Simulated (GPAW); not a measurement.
**MoS2: what the settings do to the optical spectrum**

Aim: to see which settings the spectrum of MoS2 depends on, and what each costs. The cell comes from an older database entry, whose edges can differ from later determinations, mostly by under a per cent.

Method: DFT, PBE, plane-wave PAW (GPAW data sets), scalar-relativistic, RPA, optical limit, in GPAW 26.7.0.

The database entry behind the starting cell differs from later determinations by our own check (about 0.3 % long), so it need not match the best structure at ambient conditions.

## Step 1: The structure

It takes space group P6_3/mmc (No. 194, hexagonal). Conventional cell: a = 3.169 Å, b = 3.169 Å, c = 12.324 Å, α = 90.00°, β = 90.00°, γ = 120.00°. Nearest to Mo lie 6 S at 2.41 Å. Nearest to S lie 3 Mo at 2.41 Å. Farther neighbours and most contacts between anions are not listed.

Coordinates:

```xyz
6
Lattice="3.1690 0.0000 0.0000 -1.5845 2.7444 0.0000 0.0000 0.0000 12.3240" Properties=species:S:1:pos:R:3 pbc="T T T"
Mo    1.5845    0.9148    9.2430
Mo    0.0000    1.8296    3.0810
S     1.5845    0.9148    4.6461
S     0.0000    1.8296   10.8081
S     1.5845    0.9148    1.5159
S     0.0000    1.8296    7.6779
```

## Step 2: Dielectric function, RPA

Local fields let the induced charge screen the field inside the cell, which as a rule lowers ε, most along directions where the density is uneven.

Contents of df.py:

```python
from gpaw.response.df import DielectricFunction

df = DielectricFunction('full.gpw', frequencies={'type': 'nonlinear', 'domega0': 0.03, 'omega2': 8},
                        ecut=70,
                        eta=0.12,
                        nbands=83,
                        txt='df.txt')
for direction in ['x', 'z']:
    df.get_dielectric_function(xc='RPA', direction=direction, filename=f'df_{direction}.csv')
```

On the command line:

```
$ OMP_NUM_THREADS=1 python df.py
```

Numbers of over 12 decimals in the logs are rounded to 6 here.

The log of the run:

```text
Using integrator: PointIntegrator
NonLinearFrequencyDescriptor(from 0.000 to 91.912 eV, 533 points)
Nonperiodic BCs:  [False False False]
Using integrator: PointIntegrator
NonLinearFrequencyDescriptor(from 0.000 to 91.912 eV, 533 points)
Nonperiodic BCs:  [False False False]

Calculating chi0 body with:
    Ground state adapter containing:
    Number of spins: 1
    Number of kpoints: 432
    Number of irreducible kpoints: 50
    Number of completely occupied states: 26
    Number of partially occupied states: 26

    Linear response parametrization:
    q_c: [0.0, 0.0, 0.0]
[...]
Calculating chi0 optical extensions with:
    Ground state adapter containing:
    Number of spins: 1
    Number of kpoints: 432
    Number of irreducible kpoints: 50
    Number of completely occupied states: 26
    Number of partially occupied states: 26

    Linear response parametrization:
    Number of frequency points: 533
    Planewave cutoff: 70.0
    Number of bands: 83
    Number of planewaves: 149
    Broadening (eta): 0.12
Integrating chi0 head and wings.

Symmetries of q_c:
    Direct symmetries (Uq -> q): 12
    Indirect symmetries (TUq -> q): 0
In total 12 allowed symmetries.

50 groups of equivalent kpoints. 88.425926% reduction.

Integral kind: spectral function wings
```

It took 94 s on 1 thread of Arm Neoverse V1, shared host; peak memory 0.82 GiB.

Numbers from this step:

| Quantity | Value |
| --- | --- |
| electronic dielectric constant ε∞, mean over x, y and z (by symmetry where fewer were run) | 11.05 |
| main peak of Im epsilon, first axis | 2.999 eV |

Values under the direct gap are tails of Lorentzian lines. Table of Im ε by photon energy; read off at these points:

| photon energy (eV) | E ∥ x | E ∥ z |
| --- | --- | --- |
| 0.000 | 0 | 0 |
| 0.250 | 0.0714 | 0.0144 |
| 0.500 | 0.151 | 0.0300 |
| 0.750 | 0.251 | 0.0484 |
| 1.000 | 0.395 | 0.0721 |
| 1.250 | 0.652 | 0.105 |
| 1.500 | 1.42 | 0.159 |
| 1.750 | 3.41 | 0.260 |
| 2.000 | 4.99 | 0.524 |
| 2.250 | 9.46 | 1.61 |
| 2.500 | 14.9 | 4.72 |
| 2.750 | 20.7 | 4.76 |
| 3.000 | 23.1 | 3.39 |
| 3.250 | 19.2 | 3.68 |
| 3.500 | 14.4 | 2.83 |
| 3.750 | 13.5 | 2.75 |
| 4.000 | 14.5 | 3.28 |
| 4.250 | 13.8 | 2.64 |
| 4.500 | 11.8 | 2.58 |
| 4.750 | 11.0 | 2.30 |
| 5.000 | 9.20 | 2.24 |
| 5.250 | 9.42 | 2.48 |
| 5.500 | 8.97 | 2.53 |
| 5.750 | 7.36 | 2.42 |
| 6.000 | 6.50 | 2.84 |
| 6.250 | 5.86 | 2.69 |
| 6.500 | 5.76 | 2.46 |
| 6.750 | 5.07 | 2.83 |
| 7.000 | 4.48 | 3.08 |
| 7.250 | 4.22 | 3.52 |
| 7.500 | 3.71 | 4.01 |
| 7.750 | 3.53 | 4.20 |
| 8.000 | 2.64 | 3.25 |
| 8.250 | 2.06 | 3.33 |
| 8.500 | 1.88 | 2.84 |
| 8.750 | 2.12 | 3.12 |
| 9.000 | 2.38 | 4.06 |
| 9.250 | 3.12 | 5.38 |
| 9.500 | 2.81 | 7.01 |
| 9.617 | 3.19 | 7.43 |
| 9.750 | 3.70 | 7.11 |
| 10.000 | 3.91 | 7.20 |
| 10.250 | 3.89 | 7.15 |
| 10.500 | 4.07 | 6.71 |
| 10.591 | 4.19 | 6.17 |
| 10.750 | 3.96 | 5.53 |
| 11.000 | 3.88 | 5.68 |
| 11.250 | 4.12 | 5.78 |
| 11.500 | 3.37 | 5.46 |
| 11.750 | 2.76 | 5.46 |
| 12.000 | 2.88 | 4.50 |
| 12.250 | 2.68 | 3.77 |
| 12.500 | 2.34 | 3.64 |
| 12.750 | 2.35 | 3.25 |
| 13.000 | 2.48 | 2.99 |
| 13.250 | 2.23 | 2.22 |
| 13.500 | 1.78 | 1.85 |
| 13.750 | 1.83 | 1.78 |

The Im ε (E ∥ x) has its highest peak at 3.02 eV. 

## Step 3: Scissors of 2 eV

The gap is opened by hand; the transitions move up and the static response falls.

df.py, as its differences from that of step 2:

```diff
@@ -6,2 +6,3 @@
                         nbands=83,
+                        eshift=2,
                         txt='df.txt')
```

On the command line:

```
$ OMP_NUM_THREADS=1 python df.py
```

The log of the run:

```text
Using integrator: PointIntegrator
NonLinearFrequencyDescriptor(from 0.000 to 91.912 eV, 533 points)
Nonperiodic BCs:  [False False False]
Using integrator: PointIntegrator
NonLinearFrequencyDescriptor(from 0.000 to 91.912 eV, 533 points)
Nonperiodic BCs:  [False False False]

Calculating chi0 body with:
    Ground state adapter containing:
    Number of spins: 1
    Number of kpoints: 432
    Number of irreducible kpoints: 50
    Number of completely occupied states: 26
    Number of partially occupied states: 26

    Linear response parametrization:
    q_c: [0.0, 0.0, 0.0]
[...]
Calculating chi0 optical extensions with:
    Ground state adapter containing:
    Number of spins: 1
    Number of kpoints: 432
    Number of irreducible kpoints: 50
    Number of completely occupied states: 26
    Number of partially occupied states: 26

    Linear response parametrization:
    Number of frequency points: 533
    Planewave cutoff: 70.0
    Number of bands: 83
    Number of planewaves: 149
    Broadening (eta): 0.12
Integrating chi0 head and wings.

Symmetries of q_c:
    Direct symmetries (Uq -> q): 12
    Indirect symmetries (TUq -> q): 0
In total 12 allowed symmetries.

50 groups of equivalent kpoints. 88.425926% reduction.

Integral kind: spectral function wings
```

It took 94 s on 1 thread; peak memory 0.82 GiB.

This step gave:

* electronic dielectric constant ε∞, mean over x, y and z (by symmetry where fewer were run): 7.816
* main peak of Im epsilon, first axis: 4.999 eV

The runs together, line E ∥ x. Table of Im ε, E ∥ x by photon energy; read off at these points:

| photon energy (eV) | base run | scissors of 2 eV |
| --- | --- | --- |
| 0.00 | 0 | 0 |
| 0.50 | 0.151 | 0.0305 |
| 1.00 | 0.395 | 0.0648 |
| 1.50 | 1.42 | 0.108 |
| 2.00 | 4.99 | 0.170 |
| 2.50 | 14.9 | 0.272 |
| 3.00 | 23.1 | 0.488 |
| 3.50 | 14.4 | 1.50 |
| 4.00 | 14.5 | 5.09 |
| 4.50 | 11.8 | 15.1 |
| 5.00 | 9.20 | 23.4 |
| 5.50 | 8.97 | 14.7 |
| 6.00 | 6.50 | 14.6 |
| 6.50 | 5.76 | 11.9 |
| 7.00 | 4.48 | 9.28 |
| 7.50 | 3.71 | 9.02 |
| 8.00 | 2.64 | 6.54 |
| 8.50 | 1.88 | 5.79 |
| 9.00 | 2.38 | 4.53 |
| 9.50 | 2.81 | 3.73 |
| 10.00 | 3.91 | 2.67 |
| 10.50 | 4.07 | 1.90 |
| 10.59 | 4.19 | 1.97 |
| 11.00 | 3.88 | 2.41 |
| 11.50 | 3.37 | 2.83 |
| 12.00 | 2.88 | 3.92 |
| 12.50 | 2.34 | 4.07 |
| 13.00 | 2.48 | 3.88 |
| 13.50 | 1.78 | 3.39 |

ε∞ goes from 11.0 to 7.82 and the main peak goes from 3.00 to 5.00 eV, at about the same cost.

## Step 4: Scissors of 3 eV

df.py, as its differences from that of step 3:

```diff
@@ -6,3 +6,3 @@
                         nbands=83,
-                        eshift=2,
+                        eshift=3,
                         txt='df.txt')
```

On the command line:

```
$ OMP_NUM_THREADS=1 python df.py
```

The log of the run:

```text
Using integrator: PointIntegrator
NonLinearFrequencyDescriptor(from 0.000 to 91.912 eV, 533 points)
Nonperiodic BCs:  [False False False]
Using integrator: PointIntegrator
NonLinearFrequencyDescriptor(from 0.000 to 91.912 eV, 533 points)
Nonperiodic BCs:  [False False False]

Calculating chi0 body with:
    Ground state adapter containing:
    Number of spins: 1
    Number of kpoints: 432
    Number of irreducible kpoints: 50
    Number of completely occupied states: 26
    Number of partially occupied states: 26

    Linear response parametrization:
    q_c: [0.0, 0.0, 0.0]
[...]
Calculating chi0 optical extensions with:
    Ground state adapter containing:
    Number of spins: 1
    Number of kpoints: 432
    Number of irreducible kpoints: 50
    Number of completely occupied states: 26
    Number of partially occupied states: 26

    Linear response parametrization:
    Number of frequency points: 533
    Planewave cutoff: 70.0
    Number of bands: 83
    Number of planewaves: 149
    Broadening (eta): 0.12
Integrating chi0 head and wings.

Symmetries of q_c:
    Direct symmetries (Uq -> q): 12
    Indirect symmetries (TUq -> q): 0
In total 12 allowed symmetries.

50 groups of equivalent kpoints. 88.425926% reduction.

Integral kind: spectral function wings
```

Run time: 91 s. Hardware: 1 thread; peak memory 0.82 GiB.

This step gave:

| Property | Result |
| --- | --- |
| electronic dielectric constant ε∞, mean over x, y and z (by symmetry where fewer were run) | 6.935 |
| main peak of Im epsilon, first axis | 6.004 eV |

The runs together, line E ∥ x. The Im ε, E ∥ x by photon energy; read off at these points:

| photon energy (eV) | base run | scissors of 3 eV |
| --- | --- | --- |
| 0.000 | 0 | 0 |
| 0.250 | 0.0714 | 0.00894 |
| 0.500 | 0.151 | 0.0181 |
| 0.750 | 0.251 | 0.0275 |
| 1.000 | 0.395 | 0.0376 |
| 1.250 | 0.652 | 0.0484 |
| 1.500 | 1.42 | 0.0603 |
| 1.750 | 3.41 | 0.0737 |
| 2.000 | 4.99 | 0.0890 |
| 2.250 | 9.46 | 0.107 |
| 2.500 | 14.9 | 0.128 |
| 2.750 | 20.7 | 0.154 |
| 3.000 | 23.1 | 0.187 |
| 3.250 | 19.2 | 0.229 |
| 3.500 | 14.4 | 0.287 |
| 3.750 | 13.5 | 0.370 |
| 4.000 | 14.5 | 0.501 |
| 4.250 | 13.8 | 0.749 |
| 4.500 | 11.8 | 1.52 |
| 4.750 | 11.0 | 3.51 |
| 5.000 | 9.20 | 5.12 |
| 5.250 | 9.42 | 9.63 |
| 5.500 | 8.97 | 15.1 |
| 5.750 | 7.36 | 21.0 |
| 6.000 | 6.50 | 23.5 |
| 6.250 | 5.86 | 19.6 |
| 6.500 | 5.76 | 14.8 |
| 6.750 | 5.07 | 13.7 |
| 7.000 | 4.48 | 14.6 |
| 7.250 | 4.22 | 13.9 |
| 7.500 | 3.71 | 11.9 |
| 7.750 | 3.53 | 11.1 |
| 8.000 | 2.64 | 9.32 |
| 8.250 | 2.06 | 9.47 |
| 8.500 | 1.88 | 9.03 |
| 8.750 | 2.12 | 7.42 |
| 9.000 | 2.38 | 6.55 |
| 9.250 | 3.12 | 5.93 |
| 9.500 | 2.81 | 5.79 |
| 9.750 | 3.70 | 5.10 |
| 10.000 | 3.91 | 4.54 |
| 10.250 | 3.89 | 4.27 |
| 10.500 | 4.07 | 3.75 |
| 10.591 | 4.19 | 3.78 |
| 10.750 | 3.96 | 3.55 |
| 11.000 | 3.88 | 2.68 |
| 11.250 | 4.12 | 2.08 |
| 11.500 | 3.37 | 1.91 |
| 11.750 | 2.76 | 2.15 |
| 12.000 | 2.88 | 2.42 |
| 12.250 | 2.68 | 3.11 |
| 12.500 | 2.34 | 2.83 |
| 12.750 | 2.35 | 3.70 |
| 13.000 | 2.48 | 3.92 |
| 13.250 | 2.23 | 3.91 |
| 13.500 | 1.78 | 4.09 |
| 13.750 | 1.83 | 3.98 |

ε∞ goes from 11.0 to 6.93 and the main peak goes from 3.00 to 6.00 eV, at about the same cost.

## Step 5: ALDA kernel

ALDA on top of RPA lets exchange and correlation respond too.

This step: DFT, PBE, plane-wave PAW (GPAW data sets), scalar-relativistic, linear-response TDDFT with the ALDA kernel, optical limit (GPAW 26.7.0).

Contents of df.py:

```python
from gpaw.response.df import DielectricFunction

df = DielectricFunction('full.gpw', frequencies={'type': 'nonlinear', 'domega0': 0.03, 'omega2': 8},
                        ecut=70,
                        eta=0.12,
                        nbands=83,
                        txt='df.txt')
for direction in ['x', 'z']:
    df.get_dielectric_function(xc='ALDA', direction=direction, filename=f'df_{direction}.csv')
```

On the command line:

```
$ OMP_NUM_THREADS=1 python df.py
```

The log of the run:

```text
Using integrator: PointIntegrator
NonLinearFrequencyDescriptor(from 0.000 to 91.912 eV, 533 points)
Nonperiodic BCs:  [False False False]
Using integrator: PointIntegrator
NonLinearFrequencyDescriptor(from 0.000 to 91.912 eV, 533 points)
Nonperiodic BCs:  [False False False]

Calculating chi0 body with:
    Ground state adapter containing:
    Number of spins: 1
    Number of kpoints: 432
    Number of irreducible kpoints: 50
    Number of completely occupied states: 26
    Number of partially occupied states: 26

    Linear response parametrization:
    q_c: [0.0, 0.0, 0.0]
[...]
Calculating chi0 optical extensions with:
    Ground state adapter containing:
    Number of spins: 1
    Number of kpoints: 432
    Number of irreducible kpoints: 50
    Number of completely occupied states: 26
    Number of partially occupied states: 26

    Linear response parametrization:
    Number of frequency points: 533
    Planewave cutoff: 70.0
    Number of bands: 83
    Number of planewaves: 149
    Broadening (eta): 0.12
Integrating chi0 head and wings.

Symmetries of q_c:
    Direct symmetries (Uq -> q): 12
    Indirect symmetries (TUq -> q): 0
In total 12 allowed symmetries.

50 groups of equivalent kpoints. 88.425926% reduction.

Integral kind: spectral function wings
```

It took 2 min on 1 thread; peak memory 1.7 GiB.

This step gave:

| Quantity | Value |
| --- | --- |
| electronic dielectric constant ε∞, mean over x, y and z (by symmetry where fewer were run) | 11.42 |
| main peak of Im epsilon, first axis | 2.814 eV |

The runs together, line E ∥ x. Im ε, E ∥ x against photon energy; read off at these points:

| photon energy (eV) | base run | ALDA kernel |
| --- | --- | --- |
| 0.00 | 0 | 0 |
| 0.50 | 0.151 | 0.162 |
| 1.00 | 0.395 | 0.426 |
| 1.50 | 1.42 | 1.55 |
| 2.00 | 4.99 | 5.70 |
| 2.50 | 14.9 | 17.1 |
| 2.82 | 21.9 | 23.2 |
| 3.00 | 23.1 | 22.6 |
| 3.50 | 14.4 | 13.7 |
| 4.00 | 14.5 | 14.8 |
| 4.50 | 11.8 | 12.3 |
| 5.00 | 9.20 | 9.57 |
| 5.50 | 8.97 | 9.25 |
| 6.00 | 6.50 | 6.64 |
| 6.50 | 5.76 | 5.67 |
| 7.00 | 4.48 | 4.45 |
| 7.50 | 3.71 | 3.67 |
| 8.00 | 2.64 | 2.50 |
| 8.50 | 1.88 | 1.83 |
| 9.00 | 2.38 | 2.43 |
| 9.50 | 2.81 | 2.99 |
| 10.00 | 3.91 | 4.10 |
| 10.50 | 4.07 | 4.28 |
| 10.59 | 4.19 | 4.39 |
| 11.00 | 3.88 | 4.07 |
| 11.50 | 3.37 | 3.41 |
| 12.00 | 2.88 | 2.97 |
| 12.50 | 2.34 | 2.39 |
| 13.00 | 2.48 | 2.54 |
| 13.50 | 1.78 | 1.81 |

ε∞ goes from 11.0 to 11.4 and the main peak goes from 3.00 to 2.81 eV, at 1.3 times the base run's time.

## Step 6: ALDA kernel with scissors of 0.5 eV

df.py, as its differences from that of step 5:

```diff
@@ -6,2 +6,3 @@
                         nbands=83,
+                        eshift=0.5,
                         txt='df.txt')
```

On the command line:

```
$ OMP_NUM_THREADS=1 python df.py
```

The log of the run:

```text
Using integrator: PointIntegrator
NonLinearFrequencyDescriptor(from 0.000 to 91.912 eV, 533 points)
Nonperiodic BCs:  [False False False]
Using integrator: PointIntegrator
NonLinearFrequencyDescriptor(from 0.000 to 91.912 eV, 533 points)
Nonperiodic BCs:  [False False False]

Calculating chi0 body with:
    Ground state adapter containing:
    Number of spins: 1
    Number of kpoints: 432
    Number of irreducible kpoints: 50
    Number of completely occupied states: 26
    Number of partially occupied states: 26

    Linear response parametrization:
    q_c: [0.0, 0.0, 0.0]
[...]
Calculating chi0 optical extensions with:
    Ground state adapter containing:
    Number of spins: 1
    Number of kpoints: 432
    Number of irreducible kpoints: 50
    Number of completely occupied states: 26
    Number of partially occupied states: 26

    Linear response parametrization:
    Number of frequency points: 533
    Planewave cutoff: 70.0
    Number of bands: 83
    Number of planewaves: 149
    Broadening (eta): 0.12
Integrating chi0 head and wings.

Symmetries of q_c:
    Direct symmetries (Uq -> q): 12
    Indirect symmetries (TUq -> q): 0
In total 12 allowed symmetries.

50 groups of equivalent kpoints. 88.425926% reduction.

Integral kind: spectral function wings
```

Wall time 2 min (1 thread); peak memory 1.7 GiB.

This step gave:

```
electronic dielectric constant ε∞, mean over x, y and z (by symmetry where fewer were run) : 10.24
main peak of Im epsilon, first axis                                                        : 3.313 eV
```

(Continued in part 2 of 2.)

[Machine, clock and banner lines and Python warnings are left out of the logs.]

[Logs are printed without paths, hosts, clocks, repeated set-up lines and the standing remarks that a program may print on its own settings, such as how far it seeks lower states.]

[Hosts, paths, dates, database ids (printed as entryN), source tags and the programs' standing remarks are cut or masked in the printed files.]
